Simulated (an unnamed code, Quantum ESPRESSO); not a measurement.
# BP: band edges in two programs

Aim: do two plane-wave programs agree on the gap, masses and deformation potentials of BP?

Program: Quantum ESPRESSO 7.5 and the unnamed code. Level of theory: DFT LDA, scalar-relativistic, plane waves, GBRV ultrasoft pseudopotentials, in the first sound run; inputs show where later runs differ. Results are calculated unless marked as measured.

### 1. The starting structure

The structure is cubic, space group F-43m (No. 216). The conventional cell has a = 4.538 Å, b = 4.538 Å, c = 4.538 Å, α = 90.00°, β = 90.00°, γ = 90.00°. Nearest to B lie 4 P at 1.97 Å. P has 4 B at 1.97 Å nearest. Farther neighbours are not listed.

### 2. Ground state, Quantum ESPRESSO

The self-consistent density of the unstrained cell, on which its band runs build.

scf.in reads:

```
 &control
    calculation='scf',
    prefix='x',
    outdir='./tmp',
    pseudo_dir='./pseudo',
    tprnfor=.true.,
    tstress=.true.,
 /
 &system
    ibrav=0,
    nat=2,
    ntyp=2,
    ecutwfc=40.0,
    ecutrho=240.0,
    occupations='fixed',
    nbnd=6,
 /
 &electrons
    conv_thr=1.0d-12,
    mixing_beta=0.7,
    electron_maxstep=100,
 /
ATOMIC_SPECIES
 B      10.8100  B.upf
 P      30.9738  P.upf
CELL_PARAMETERS angstrom
     0.000000000    2.269000000    2.269000000
     2.269000000    0.000000000    2.269000000
     2.269000000    2.269000000    0.000000000
ATOMIC_POSITIONS crystal
 B      0.000000000   0.000000000   0.000000000
 P      0.250000000   0.250000000   0.250000000
K_POINTS automatic
 10 10 10 0 0 0
```

Launch:

```console
> OMP_NUM_THREADS=1 mpirun -n 4 pw.x -nk 4 -in scf.in > scf.out
```

Output:

```text
Program PWSCF v.7.5

     This program is part of the open-source Quantum ESPRESSO suite
     for quantum simulation of materials; please cite
         "P. Giannozzi et al., J. Phys.:Condens. Matter 21 395502 (2009);
         "P. Giannozzi et al., J. Phys.:Condens. Matter 29 465901 (2017);
         "P. Giannozzi et al., J. Chem. Phys. 152 154105 (2020);
     in publications or presentations arising from this work. More details at

     Message from routine setup:
     using ibrav=0 with symmetry is DISCOURAGED, use correct ibrav instead

     G-vector sticks info
     --------------------
     sticks:   dense  smooth     PW     G-vecs:    dense   smooth      PW
     Sum         595     409    127                 9841     5329     965

     Using Slab Decomposition

     bravais-lattice index     =            0
     lattice parameter (alat)  =       6.0638  a.u.
     unit-cell volume          =     157.6631 (a.u.)^3
     number of atoms/cell      =            2
     number of atomic types    =            2
     number of electrons       =         8.00
     number of Kohn-Sham states=            6
     kinetic-energy cutoff     =      40.0000  Ry
     charge density cutoff     =     240.0000  Ry
     scf convergence threshold =      1.0E-12
     mixing beta               =       0.7000
     number of iterations used =            8  plain     mixing
     Exchange-correlation=  SLA  PZ   NOGX NOGC
                           (   1   1   0   0   0   0   0)

     celldm(1)=   6.063849  celldm(2)=   0.000000  celldm(3)=   0.000000
     celldm(4)=   0.000000  celldm(5)=   0.000000  celldm(6)=   0.000000

     crystal axes: (cart. coord. in units of alat)
               a(1) = (   0.000000   0.707107   0.707107 )
               a(2) = (   0.707107   0.000000   0.707107 )
               a(3) = (   0.707107   0.707107   0.000000 )

     reciprocal axes: (cart. coord. in units 2 pi/alat)
               b(1) = ( -0.707107  0.707107  0.707107 )
               b(2) = (  0.707107 -0.707107  0.707107 )
               b(3) = (  0.707107  0.707107 -0.707107 )

     PseudoPot. # 1 for B  read from file:
     ./pseudo/B.upf
     Pseudo is Ultrasoft + core correction, Zval =  3.0
     Using radial grid of  781 points,  4 beta functions with:
                l(1) =   0
                l(2) =   0
                l(3) =   1
                l(4) =   1
     Q(r) pseudized with  8 coefficients,  rinner =    1.100   1.100   1.100

     PseudoPot. # 2 for P  read from file:
     ./pseudo/P.upf
     Pseudo is Ultrasoft + core correction, Zval =  5.0
     Using radial grid of  903 points,  6 beta functions with:
                l(1) =   0
                l(2) =   0
                l(3) =   1
                l(4) =   1
                l(5) =   2
                l(6) =   2
     Q(r) pseudized with  8 coefficients,  rinner =    1.300   1.300   1.300
                                                       1.300   1.300

     atomic species   valence    mass     pseudopotential
     B                 3.00    10.81000     B ( 1.00)
     P                 5.00    30.97380     P ( 1.00)

     24 Sym. Ops. (no inversion) found

   Cartesian axes

     site n.     atom                  positions (alat units)
         1        B      tau(   1) = (   0.0000000   0.0000000   0.0000000  )
         2        P      tau(   2) = (   0.3535534   0.3535534   0.3535534  )

     number of k points=    47
                       cart. coord. in units 2pi/alat
        k(    1) = (   0.0000000   0.0000000   0.0000000), wk =   0.0020000
        k(    2) = (   0.0707107   0.0707107  -0.0707107), wk =   0.0160000
        k(    3) = (   0.1414214   0.1414214  -0.1414214), wk =   0.0160000
        k(    4) = (   0.2121320   0.2121320  -0.2121320), wk =   0.0160000
        k(    5) = (   0.2828427   0.2828427  -0.2828427), wk =   0.0160000
        k(    6) = (  -0.3535534  -0.3535534   0.3535534), wk =   0.0080000
        k(    7) = (   0.1414214  -0.0000000   0.0000000), wk =   0.0120000
        k(    8) = (   0.2121320   0.0707107  -0.0707107), wk =   0.0480000
        k(    9) = (   0.2828427   0.1414214  -0.1414214), wk =   0.0480000
        k(   10) = (   0.3535534   0.2121320  -0.2121320), wk =   0.0480000
        k(   11) = (  -0.2828427  -0.4242641   0.4242641), wk =   0.0480000
        k(   12) = (  -0.2121320  -0.3535534   0.3535534), wk =   0.0480000
        k(   13) = (  -0.1414214  -0.2828427   0.2828427), wk =   0.0480000
        k(   14) = (  -0.0707107  -0.2121320   0.2121320), wk =   0.0480000
        k(   15) = (   0.0000000  -0.1414214   0.1414214), wk =   0.0240000
        k(   16) = (   0.2828427  -0.0000000   0.0000000), wk =   0.0120000
[...]
k(   40) = (   0.0000000  -0.2828427   0.4242641), wk =   0.0480000
        k(   41) = (  -0.1414214  -0.5656854   0.7071068), wk =   0.0480000
        k(   42) = (  -0.0707107  -0.4949747   0.6363961), wk =   0.0960000
        k(   43) = (   0.0000000  -0.4242641   0.5656854), wk =   0.0480000
        k(   44) = (  -0.7071068   0.1414214   0.0000000), wk =   0.0240000
        k(   45) = (  -0.1414214  -0.4242641   0.7071068), wk =   0.0480000
        k(   46) = (  -0.0707107  -0.3535534   0.6363961), wk =   0.0480000
        k(   47) = (  -0.7071068   0.2828427   0.0000000), wk =   0.0240000

     Dense  grid:     9841 G-vectors     FFT dimensions: (  30,  30,  30)

     Smooth grid:     5329 G-vectors     FFT dimensions: (  25,  25,  25)

     Initial potential from superposition of free atoms

     starting charge       7.9996, renormalised to       8.0000
     Starting wfcs are    8 randomized atomic wfcs

     per-process dynamical memory:    13.5 Mb

     Self-consistent Calculation

     iteration #  1     ecut=    40.00 Ry     beta= 0.70
     Davidson diagonalization with overlap
     ethr =  1.00E-02,  avg # of iterations =  3.1

     total energy              =     -21.96986667 Ry
     estimated scf accuracy    <       0.16162255 Ry

     iteration #  2     ecut=    40.00 Ry     beta= 0.70
     Davidson diagonalization with overlap
     ethr =  2.02E-03,  avg # of iterations =  2.0

     total energy              =     -22.00445858 Ry
     estimated scf accuracy    <       0.02814759 Ry

     iteration #  3     ecut=    40.00 Ry     beta= 0.70
     Davidson diagonalization with overlap
     ethr =  3.52E-04,  avg # of iterations =  2.1

     total energy              =     -22.00927592 Ry
     estimated scf accuracy    <       0.00036240 Ry

     iteration #  4     ecut=    40.00 Ry     beta= 0.70
     Davidson diagonalization with overlap
     ethr =  4.53E-06,  avg # of iterations =  5.8

[...]
Davidson diagonalization with overlap
     ethr =  1.30E-09,  avg # of iterations =  1.0

     total energy              =     -22.00961531 Ry
     estimated scf accuracy    <       0.00000007 Ry

     iteration #  9     ecut=    40.00 Ry     beta= 0.70
     Davidson diagonalization with overlap
     ethr =  9.00E-10,  avg # of iterations =  1.0

     total energy              =     -22.00961529 Ry
     estimated scf accuracy    <       0.00000004 Ry

     iteration # 10     ecut=    40.00 Ry     beta= 0.70
     Davidson diagonalization with overlap
     ethr =  4.56E-10,  avg # of iterations =  1.3

     total energy              =     -22.00961529 Ry
     estimated scf accuracy    <          3.8E-09 Ry

     iteration # 11     ecut=    40.00 Ry     beta= 0.70
     Davidson diagonalization with overlap
     ethr =  4.70E-11,  avg # of iterations =  3.0

     total energy              =     -22.00961529 Ry
     estimated scf accuracy    <          2.5E-10 Ry

     iteration # 12     ecut=    40.00 Ry     beta= 0.70
     Davidson diagonalization with overlap
     ethr =  3.10E-12,  avg # of iterations =  4.0

     total energy              =     -22.00961529 Ry
     estimated scf accuracy    <          3.1E-10 Ry

     iteration # 13     ecut=    40.00 Ry     beta= 0.70
     Davidson diagonalization with overlap
     ethr =  3.10E-12,  avg # of iterations =  2.0

     total energy              =     -22.00961529 Ry
     estimated scf accuracy    <          1.2E-10 Ry

     iteration # 14     ecut=    40.00 Ry     beta= 0.70
     Davidson diagonalization with overlap
     ethr =  1.50E-12,  avg # of iterations =  1.1

     total energy              =     -22.00961529 Ry
     estimated scf accuracy    <          5.0E-12 Ry

     iteration # 15     ecut=    40.00 Ry     beta= 0.70
     Davidson diagonalization with overlap
     ethr =  1.00E-13,  avg # of iterations =  4.1

     End of self-consistent calculation

          k = 0.0000 0.0000 0.0000 (   645 PWs)   bands (ev):

    -6.3866   9.0136   9.0136   9.0136  12.3873  12.3873

          k = 0.0707 0.0707-0.0707 (   673 PWs)   bands (ev):

    -6.2067   7.7211   8.7200   8.7200  12.7924  12.7946

          k = 0.1414 0.1414-0.1414 (   661 PWs)   bands (ev):

    -5.6736   5.3890   8.1635   8.1635  13.0098  13.5051

          k = 0.2121 0.2121-0.2121 (   664 PWs)   bands (ev):

    -4.8167   3.0348   7.6769   7.6769  12.9270  13.8283

          k = 0.2828 0.2828-0.2828 (   664 PWs)   bands (ev):

    -3.7475   1.0149   7.3686   7.3686  12.8207  13.7563

          k =-0.3536-0.3536 0.3536 (   652 PWs)   bands (ev):

    -3.0569   0.0006   7.2646   7.2646  12.7792  13.6805

          k = 0.1414-0.0000 0.0000 (   669 PWs)   bands (ev):

    -6.1466   8.1718   8.1718   8.2409  11.9421  13.4879

          k = 0.2121 0.0707-0.0707 (   674 PWs)   bands (ev):

    -5.7306   6.1964   7.5441   8.0165  12.1003  14.1011

          k = 0.2828 0.1414-0.1414 (   663 PWs)   bands (ev):

    -4.9784   3.8774   7.0839   7.4431  12.5821  14.2306

          k = 0.3536 0.2121-0.2121 (   671 PWs)   bands (ev):

    -3.9592   1.7434   6.8697   6.8747  12.7276  14.1707

          k =-0.2828-0.4243 0.4243 (   677 PWs)   bands (ev):

    -3.0107   0.2698   6.4571   6.9146  12.8065  14.1061

          k =-0.2121-0.3536 0.3536 (   670 PWs)   bands (ev):

    -3.2654   0.6322   6.2537   7.1998  13.0154  14.1213

          k =-0.1414-0.2828 0.2828 (   665 PWs)   bands (ev):

    -4.3207   2.4197   6.3023   7.6810  13.2851  13.9287

          k =-0.0707-0.2121 0.2121 (   667 PWs)   bands (ev):

    -5.2652   4.6471   6.6277   8.2691  13.4331  13.4891

          k = 0.0000-0.1414 0.1414 (   676 PWs)   bands (ev):

    -5.9087   6.7665   7.3695   8.7486  12.8634  13.1777

          k = 0.2828-0.0000 0.0000 (   673 PWs)   bands (ev):

    -5.4337   6.4450   6.8615   6.8615  11.1368  15.0562

          k = 0.3536 0.0707-0.0707 (   670 PWs)   bands (ev):

[...]
k = 0.4243 0.1414-0.1414 (   676 PWs)   bands (ev):

[...]
k =-0.2121-0.4950 0.4950 (   676 PWs)   bands (ev):

[...]
k =-0.1414-0.4243 0.4243 (   685 PWs)   bands (ev):

[...]
k =-0.0707-0.3536 0.3536 (   677 PWs)   bands (ev):

[...]
k = 0.0000-0.2828 0.2828 (   660 PWs)   bands (ev):

[...]
k = 0.4243 0.0000-0.0000 (   665 PWs)   bands (ev):

[...]
k = 0.4950 0.0707-0.0707 (   682 PWs)   bands (ev):

[...]
k =-0.1414-0.5657 0.5657 (   680 PWs)   bands (ev):

[...]
k =-0.0707-0.4950 0.4950 (   681 PWs)   bands (ev):

[...]
k =-0.0000-0.4243 0.4243 (   682 PWs)   bands (ev):

[...]
k = 0.5657-0.0000 0.0000 (   676 PWs)   bands (ev):

[...]
k =-0.0707-0.6364 0.6364 (   676 PWs)   bands (ev):

[...]
k = 0.0000-0.5657 0.5657 (   678 PWs)   bands (ev):

[...]
k =-0.7071 0.0000 0.0000 (   692 PWs)   bands (ev):

[...]
k = 0.2828 0.1414 0.0000 (   668 PWs)   bands (ev):

[...]
k = 0.3536 0.2121-0.0707 (   666 PWs)   bands (ev):

[...]
k =-0.2828-0.4243 0.5657 (   671 PWs)   bands (ev):

[...]
k =-0.2121-0.3536 0.4950 (   676 PWs)   bands (ev):

[...]
k = 0.4243 0.1414-0.0000 (   670 PWs)   bands (ev):

[...]
k =-0.2121-0.4950 0.6364 (   670 PWs)   bands (ev):

[...]
k =-0.1414-0.4243 0.5657 (   679 PWs)   bands (ev):

[...]
k =-0.0707-0.3536 0.4950 (   675 PWs)   bands (ev):

[...]
k = 0.0000-0.2828 0.4243 (   675 PWs)   bands (ev):

[...]
k =-0.1414-0.5657 0.7071 (   676 PWs)   bands (ev):

[...]
k =-0.0707-0.4950 0.6364 (   683 PWs)   bands (ev):

[...]
k = 0.0000-0.4243 0.5657 (   676 PWs)   bands (ev):

    -1.6686   1.1463   2.7339   5.1316  12.2940  16.1269

          k =-0.7071 0.1414 0.0000 (   674 PWs)   bands (ev):

    -1.4710   0.6790   4.3224   4.3560  11.3603  11.7145

          k =-0.1414-0.4243 0.7071 (   676 PWs)   bands (ev):

    -2.1434   1.6022   3.3544   4.7056  13.5407  14.5965

          k =-0.0707-0.3536 0.6364 (   684 PWs)   bands (ev):

    -1.5812   1.1221   3.1065   4.3307  13.8183  15.1503

          k =-0.7071 0.2828 0.0000 (   682 PWs)   bands (ev):

    -1.3096   1.0047   3.4697   3.6318  13.5513  14.3221

     highest occupied, lowest unoccupied level (ev):     9.0136   10.1988

!    total energy              =     -22.00961529 Ry
     estimated scf accuracy    <          7.7E-13 Ry

     The total energy is the sum of the following terms:
     one-electron contribution =       6.69695102 Ry
     hartree contribution      =       1.25914563 Ry
     xc contribution           =      -8.98247240 Ry
     ewald contribution        =     -20.98323955 Ry

     convergence has been achieved in  15 iterations

     Forces acting on atoms (cartesian axes, Ry/au):

     atom    1 type  1   force =    -0.00000000    0.00000000    0.00000000
     atom    2 type  2   force =    -0.00000000    0.00000000   -0.00000000

     Total force =     0.000000     Total SCF correction =     0.000000

     Computing stress (Cartesian axis) and pressure

          total   stress  (Ry/bohr**3)                   (kbar)     P=      -49.32
  -0.00033527   0.00000000   0.00000000          -49.32        0.00        0.00
   0.00000000  -0.00033527   0.00000000            0.00      -49.32        0.00
   0.00000000   0.00000000  -0.00033527            0.00        0.00      -49.32

     Writing all to output data dir ./tmp/x.save/ :
     XML data file, charge density, pseudopotentials, collected wavefunctions

   JOB DONE.
```

The job ended after 2.3 s (4 MPI ranks of Arm Neoverse V2, shared host; peak memory 0.08 GiB; 8.7 s of CPU time).

This step gave:

```
free energy                  : -299.4561 eV
energy per atom              : -149.7280 eV
volume per atom              : 11.68 Å³
pressure                     : -4.932 GPa
gap on the ground-state mesh : 1.185 eV
```

At this level the gap is 1.19 eV on the k-mesh of the self-consistent run, which can miss the band edges.

(Continued in part 2 of 4.)

[Launcher and loader lines and one remark on files are left out of these logs.]

[Logs are printed without paths, hosts, clocks, repeated set-up lines and the standing remarks that a program may print on its own settings, such as how far it seeks lower states.]

[Hosts, paths, dates, database ids (printed as entryN), source tags and the programs' standing remarks are cut or masked in the printed files.]
